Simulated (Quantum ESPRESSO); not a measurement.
# Carriers in MgS, part 3 of 7

Wanted: the gap, valleys, effective masses and constant-relaxation-time transport of MgS.

Quantum ESPRESSO 7.5; DFT LDA, scalar-relativistic, plane waves, GBRV ultrasoft pseudopotentials.

So far, gap on the ground-state mesh (eV): step 2 (a first look on a coarse mesh) 3.15; step 3 (relaxing cell and atoms, occupations fixed, SCF threshold …) 3.35. The relaxed cell has a = 3.984, c = 6.356 Å (conventional setting).

**4. Ground state**

The self-consistent density of the unstrained cell, on which its band runs build.

The input, scf.in:

```
 &control
    calculation='scf',
    prefix='x',
    outdir='./tmp',
    pseudo_dir='./pseudo',
    tprnfor=.true.,
    tstress=.true.,
 /
 &system
    ibrav=0,
    nat=4,
    ntyp=2,
    ecutwfc=45.0,
    ecutrho=270.0,
    occupations='fixed',
    nbnd=18,
 /
 &electrons
    conv_thr=1.0d-12,
    mixing_beta=0.7,
    electron_maxstep=100,
 /
ATOMIC_SPECIES
 Mg     24.3050  Mg.upf
 S      32.0600  S.upf
CELL_PARAMETERS angstrom
     3.984064570    0.000000000    0.000000000
    -1.992032285    3.450301127    0.000000000
     0.000000000    0.000000000    6.356290860
ATOMIC_POSITIONS crystal
 Mg     0.666666667   0.333333333   0.496539184
 Mg     0.333333333   0.666666667   0.996539184
 S      0.333333333   0.666666667   0.378459815
 S      0.666666667   0.333333333   0.878459816
K_POINTS automatic
 6 6 4 0 0 0
```

Command:

```console
> OMP_NUM_THREADS=1 mpirun -n 4 pw.x -nk 4 -in scf.in > scf.out
```

Log:

```text
[banner, memory and clock lines left out]
Program PWSCF v.7.5

     Message from routine setup:
     using ibrav=0 with symmetry is DISCOURAGED, use correct ibrav instead

     G-vector sticks info

     bravais-lattice index     =            0
     lattice parameter (alat)  =       7.5288  a.u.
     unit-cell volume          =     589.6356 (a.u.)^3
     number of atoms/cell      =            4
     number of atomic types    =            2
     number of electrons       =        32.00
     number of Kohn-Sham states=           18
     kinetic-energy cutoff     =      45.0000  Ry
     charge density cutoff     =     270.0000  Ry
     scf convergence threshold =      1.0E-12
     mixing beta               =       0.7000
     number of iterations used =            8  plain     mixing
     Exchange-correlation=  SLA  PZ   NOGX NOGC
                           (   1   1   0   0   0   0   0)

     celldm(1)=   7.528791  celldm(2)=   0.000000  celldm(3)=   0.000000
     celldm(4)=   0.000000  celldm(5)=   0.000000  celldm(6)=   0.000000

     crystal axes: (cart. coord. in units of alat)
               a(1) = (   1.000000   0.000000   0.000000 )
               a(2) = (  -0.500000   0.866025   0.000000 )
               a(3) = (   0.000000   0.000000   1.595429 )

     reciprocal axes: (cart. coord. in units 2 pi/alat)
               b(1) = (  1.000000  0.577350 -0.000000 )
               b(2) = (  0.000000  1.154701  0.000000 )
               b(3) = (  0.000000 -0.000000  0.626791 )

     PseudoPot. # 1 for Mg read from file:
     ./pseudo/Mg.upf
     Pseudo is Ultrasoft, Zval = 10.0
     Using radial grid of  821 points,  7 beta functions with:
                l(1) =   0
                l(2) =   0
                l(3) =   0
                l(4) =   1
                l(5) =   1
                l(6) =   2
                l(7) =   2
     Q(r) pseudized with  8 coefficients,  rinner =    1.200   1.200   1.200
                                                       1.200   1.200

     PseudoPot. # 2 for S  read from file:
     ./pseudo/S.upf
     Pseudo is Ultrasoft + core correction, Zval =  6.0
     Using radial grid of  907 points,  6 beta functions with:
                l(1) =   0
                l(2) =   0
                l(3) =   1
                l(4) =   1
                l(5) =   2
                l(6) =   2
     Q(r) pseudized with  8 coefficients,  rinner =    1.300   1.300   1.300
                                                       1.300   1.300

     atomic species   valence    mass     pseudopotential
     Mg               10.00    24.30500     Mg( 1.00)
     S                 6.00    32.06000     S ( 1.00)

     12 Sym. Ops. (no inversion) found ( 6 have fractional translation)

   Cartesian axes

     site n.     atom                  positions (alat units)
         1        Mg     tau(   1) = (   0.5000000   0.2886751   0.7921929  )
         2        Mg     tau(   2) = (  -0.0000000   0.5773503   1.5899072  )
         3        S      tau(   3) = (  -0.0000000   0.5773503   0.6038056  )
         4        S      tau(   4) = (   0.5000000   0.2886751   1.4015200  )

     number of k points=    21
                       cart. coord. in units 2pi/alat
        k(    1) = (   0.0000000   0.0000000   0.0000000), wk =   0.0138889
        k(    2) = (   0.0000000   0.0000000   0.1566977), wk =   0.0277778
        k(    3) = (   0.0000000   0.0000000  -0.3133954), wk =   0.0138889
        k(    4) = (   0.0000000   0.1924501   0.0000000), wk =   0.0833333
        k(    5) = (   0.0000000   0.1924501   0.1566977), wk =   0.1666667
        k(    6) = (   0.0000000   0.1924501  -0.3133954), wk =   0.0833333
        k(    7) = (   0.0000000   0.3849002   0.0000000), wk =   0.0833333
        k(    8) = (   0.0000000   0.3849002   0.1566977), wk =   0.1666667
        k(    9) = (   0.0000000   0.3849002  -0.3133954), wk =   0.0833333
        k(   10) = (   0.0000000  -0.5773503   0.0000000), wk =   0.0416667
        k(   11) = (   0.0000000  -0.5773503   0.1566977), wk =   0.0833333
        k(   12) = (   0.0000000  -0.5773503  -0.3133954), wk =   0.0416667
        k(   13) = (   0.1666667   0.2886751   0.0000000), wk =   0.0833333
        k(   14) = (   0.1666667   0.2886751   0.1566977), wk =   0.1666667
        k(   15) = (   0.1666667   0.2886751  -0.3133954), wk =   0.0833333
        k(   16) = (   0.1666667   0.4811252   0.0000000), wk =   0.1666667
        k(   17) = (   0.1666667   0.4811252   0.1566977), wk =   0.3333333
        k(   18) = (   0.1666667   0.4811252  -0.3133954), wk =   0.1666667
        k(   19) = (   0.3333333   0.5773503   0.0000000), wk =   0.0277778
        k(   20) = (   0.3333333   0.5773503   0.1566977), wk =   0.0555556
        k(   21) = (   0.3333333   0.5773503  -0.3133954), wk =   0.0277778

     Dense  grid:    44151 G-vectors     FFT dimensions: (  40,  40,  64)

     Smooth grid:    24045 G-vectors     FFT dimensions: (  36,  36,  54)

     Initial potential from superposition of free atoms

     starting charge      31.3995, renormalised to      32.0000
     Starting wfcs are   18 randomized atomic wfcs

     per-process dynamical memory:    38.8 Mb

     Self-consistent Calculation

     iteration #  1     ecut=    45.00 Ry     beta= 0.70
     Davidson diagonalization with overlap
     ethr =  1.00E-02,  avg # of iterations =  5.5

     total energy              =    -298.59036522 Ry
     estimated scf accuracy    <       0.37661910 Ry

     iteration #  2     ecut=    45.00 Ry     beta= 0.70
     Davidson diagonalization with overlap
     ethr =  1.18E-03,  avg # of iterations =  2.4

     total energy              =    -298.71433803 Ry
     estimated scf accuracy    <       0.08488626 Ry

     iteration #  3     ecut=    45.00 Ry     beta= 0.70
     Davidson diagonalization with overlap
     ethr =  2.65E-04,  avg # of iterations =  2.9

     total energy              =    -298.72732490 Ry
     estimated scf accuracy    <       0.00246783 Ry

     iteration #  4     ecut=    45.00 Ry     beta= 0.70
     Davidson diagonalization with overlap
     ethr =  7.71E-06,  avg # of iterations = 10.0

     total energy              =    -298.72844599 Ry
     estimated scf accuracy    <       0.00115233 Ry

     iteration #  5     ecut=    45.00 Ry     beta= 0.70
     Davidson diagonalization with overlap
     ethr =  3.60E-06,  avg # of iterations =  3.3

     total energy              =    -298.72882201 Ry
     estimated scf accuracy    <       0.00026335 Ry

     iteration #  6     ecut=    45.00 Ry     beta= 0.70
     Davidson diagonalization with overlap
     ethr =  8.23E-07,  avg # of iterations =  2.2

     total energy              =    -298.72885644 Ry
     estimated scf accuracy    <       0.00000980 Ry

     iteration #  7     ecut=    45.00 Ry     beta= 0.70
     Davidson diagonalization with overlap
     ethr =  3.06E-08,  avg # of iterations =  4.8

     total energy              =    -298.72886576 Ry
     estimated scf accuracy    <       0.00000371 Ry

     iteration #  8     ecut=    45.00 Ry     beta= 0.70
     Davidson diagonalization with overlap
     ethr =  1.16E-08,  avg # of iterations =  2.0

     total energy              =    -298.72886556 Ry
     estimated scf accuracy    <       0.00000102 Ry

     iteration #  9     ecut=    45.00 Ry     beta= 0.70
     Davidson diagonalization with overlap
     ethr =  3.18E-09,  avg # of iterations =  3.4

     total energy              =    -298.72886593 Ry
     estimated scf accuracy    <          2.8E-09 Ry

     iteration # 10     ecut=    45.00 Ry     beta= 0.70
     Davidson diagonalization with overlap
     ethr =  8.77E-12,  avg # of iterations = 10.1

     total energy              =    -298.72886596 Ry
     estimated scf accuracy    <          5.2E-09 Ry

     iteration # 11     ecut=    45.00 Ry     beta= 0.70
     Davidson diagonalization with overlap
     ethr =  8.77E-12,  avg # of iterations =  1.1

     total energy              =    -298.72886596 Ry
     estimated scf accuracy    <          2.4E-09 Ry

     iteration # 12     ecut=    45.00 Ry     beta= 0.70
     Davidson diagonalization with overlap
     ethr =  7.42E-12,  avg # of iterations =  2.0

     total energy              =    -298.72886596 Ry
     estimated scf accuracy    <          9.7E-11 Ry

     iteration # 13     ecut=    45.00 Ry     beta= 0.70
     Davidson diagonalization with overlap
     ethr =  3.04E-13,  avg # of iterations =  3.7

     End of self-consistent calculation

          k = 0.0000 0.0000 0.0000 (  2941 PWs)   bands (ev):

   -69.8542 -69.8540 -37.2977 -37.2942 -37.2929 -37.2929 -37.2922 -37.2922
    -8.2787  -7.4652  -0.1944   2.6467   2.6467   3.0877   3.0877   3.2325
     6.5810   7.7964

          k = 0.0000 0.0000 0.1567 (  2960 PWs)   bands (ev):

   -69.8541 -69.8541 -37.2972 -37.2948 -37.2928 -37.2928 -37.2923 -37.2923
    -8.1759  -7.6045   0.1898   2.4723   2.7075   2.7075   3.0192   3.0192
     7.2946   7.9502

          k = 0.0000 0.0000-0.3134 (  2978 PWs)   bands (ev):

   -69.8541 -69.8541 -37.2960 -37.2960 -37.2926 -37.2926 -37.2926 -37.2926
    -7.9080  -7.9080   1.1960   1.1960   2.8594   2.8594   2.8594   2.8594
     8.0682   8.0682

          k = 0.0000 0.1925 0.0000 (  2986 PWs)   bands (ev):

   -69.8541 -69.8540 -37.2975 -37.2944 -37.2934 -37.2930 -37.2929 -37.2924
    -8.1320  -7.3941   0.0305   1.8251   2.2495   2.4251   3.0205   3.1115
     7.5620   8.5648

          k = 0.0000 0.1925 0.1567 (  2995 PWs)   bands (ev):

   -69.8541 -69.8541 -37.2971 -37.2949 -37.2933 -37.2930 -37.2929 -37.2925
    -8.0369  -7.5178   0.3232   1.8017   2.0523   2.5034   2.8919   2.9231
     7.9413   8.7387

          k = 0.0000 0.1925-0.3134 (  2996 PWs)   bands (ev):

   -69.8541 -69.8541 -37.2960 -37.2960 -37.2931 -37.2931 -37.2927 -37.2927
    -7.7914  -7.7914   1.0467   1.0467   2.4197   2.4197   2.7038   2.7038
     8.6667   8.6667

          k = 0.0000 0.3849 0.0000 (  3014 PWs)   bands (ev):

   -69.8541 -69.8540 -37.2969 -37.2948 -37.2945 -37.2941 -37.2934 -37.2926
    -7.7804  -7.2749   0.4813   0.7348   1.1412   2.0782   2.6899   2.8468
     8.0692   8.5793

          k = 0.0000 0.3849 0.1567 (  3005 PWs)   bands (ev):

   -69.8541 -69.8540 -37.2967 -37.2954 -37.2943 -37.2939 -37.2933 -37.2927
    -7.7107  -7.3535   0.2549   0.7393   1.4575   2.1748   2.7146   2.7221
     7.8226   8.3928

          k = 0.0000 0.3849-0.3134 (  3006 PWs)   bands (ev):

[...]
8.0447   8.0447

          k = 0.0000-0.5774 0.0000 (  3038 PWs)   bands (ev):

[...]
7.7457   8.2496

          k = 0.0000-0.5774 0.1567 (  3020 PWs)   bands (ev):

[...]
7.5413   7.9060

          k = 0.0000-0.5774-0.3134 (  3004 PWs)   bands (ev):

[...]
7.6806   7.6806

          k = 0.1667 0.2887 0.0000 (  3000 PWs)   bands (ev):

[...]
8.7035   9.2606

          k = 0.1667 0.2887 0.1567 (  3005 PWs)   bands (ev):

[...]
8.4922   9.0991

          k = 0.1667 0.2887-0.3134 (  3010 PWs)   bands (ev):

[...]
8.6676   8.6676

          k = 0.1667 0.4811 0.0000 (  3013 PWs)   bands (ev):

[...]
8.2412   8.8157

          k = 0.1667 0.4811 0.1567 (  3010 PWs)   bands (ev):

[...]
8.1186   8.9055

          k = 0.1667 0.4811-0.3134 (  3020 PWs)   bands (ev):

   -69.8540 -69.8540 -37.2963 -37.2963 -37.2941 -37.2941 -37.2934 -37.2934
    -7.3983  -7.3983   0.1496   0.1496   1.7019   1.7019   2.5799   2.5799
     8.3029   8.3029

          k = 0.3333 0.5774 0.0000 (  2994 PWs)   bands (ev):

   -69.8540 -69.8540 -37.2958 -37.2958 -37.2944 -37.2944 -37.2944 -37.2935
    -7.3357  -7.3357   0.5875   0.8223   0.8223   1.7917   1.7948   1.7948
     7.8094  10.1155

          k = 0.3333 0.5774 0.1567 (  3015 PWs)   bands (ev):

   -69.8540 -69.8540 -37.2961 -37.2961 -37.2943 -37.2941 -37.2941 -37.2936
    -7.3315  -7.3315   0.4872   0.4872   0.7250   1.5603   2.2918   2.2918
     8.3355   9.5318

          k = 0.3333 0.5774-0.3134 (  3024 PWs)   bands (ev):

   -69.8540 -69.8540 -37.2964 -37.2964 -37.2940 -37.2940 -37.2939 -37.2939
    -7.3273  -7.3273   0.2747   0.2747   1.0991   1.0991   2.6867   2.6867
     8.8814   8.8815

     highest occupied, lowest unoccupied level (ev):     3.2325    6.5810

!    total energy              =    -298.72886596 Ry
     estimated scf accuracy    <          7.4E-13 Ry

     The total energy is the sum of the following terms:
     one-electron contribution =    -227.29084046 Ry
     hartree contribution      =     114.49998768 Ry
     xc contribution           =     -49.89316106 Ry
     ewald contribution        =    -136.04485212 Ry

     convergence has been achieved in  13 iterations

     Forces acting on atoms (cartesian axes, Ry/au):

     atom    1 type  1   force =     0.00000000   -0.00000000    0.00000294
     atom    2 type  1   force =     0.00000000    0.00000000    0.00000294
     atom    3 type  2   force =     0.00000000    0.00000000   -0.00000294
     atom    4 type  2   force =     0.00000000   -0.00000000   -0.00000294

     Total force =     0.000006     Total SCF correction =     0.000000

     Computing stress (Cartesian axis) and pressure

          total   stress  (Ry/bohr**3)                   (kbar)     P=        0.05
   0.00000040   0.00000000   0.00000000            0.06        0.00        0.00
   0.00000000   0.00000040   0.00000000            0.00        0.06        0.00
   0.00000000   0.00000000   0.00000025            0.00        0.00        0.04

     XML data file, charge density, pseudopotentials, collected wavefunctions
```

It took 13 s on 4 MPI ranks of Arm Neoverse V1, shared host; peak memory 0.14 GiB; 53 s of CPU time.

At this level the gap is 3.35 eV on the k-mesh of the self-consistent run, which can miss the band edges.

(Part 3 of 7 ends here.)

[Launcher and loader lines and one remark on files are left out of these logs.]

[Logs are printed without paths, hosts, clocks, repeated set-up lines and the standing remarks that a program may print on its own settings, such as how far it seeks lower states.]

[Hosts, paths, dates, database ids (printed as entryN), source tags and the programs' standing remarks are cut or masked in the printed files.]
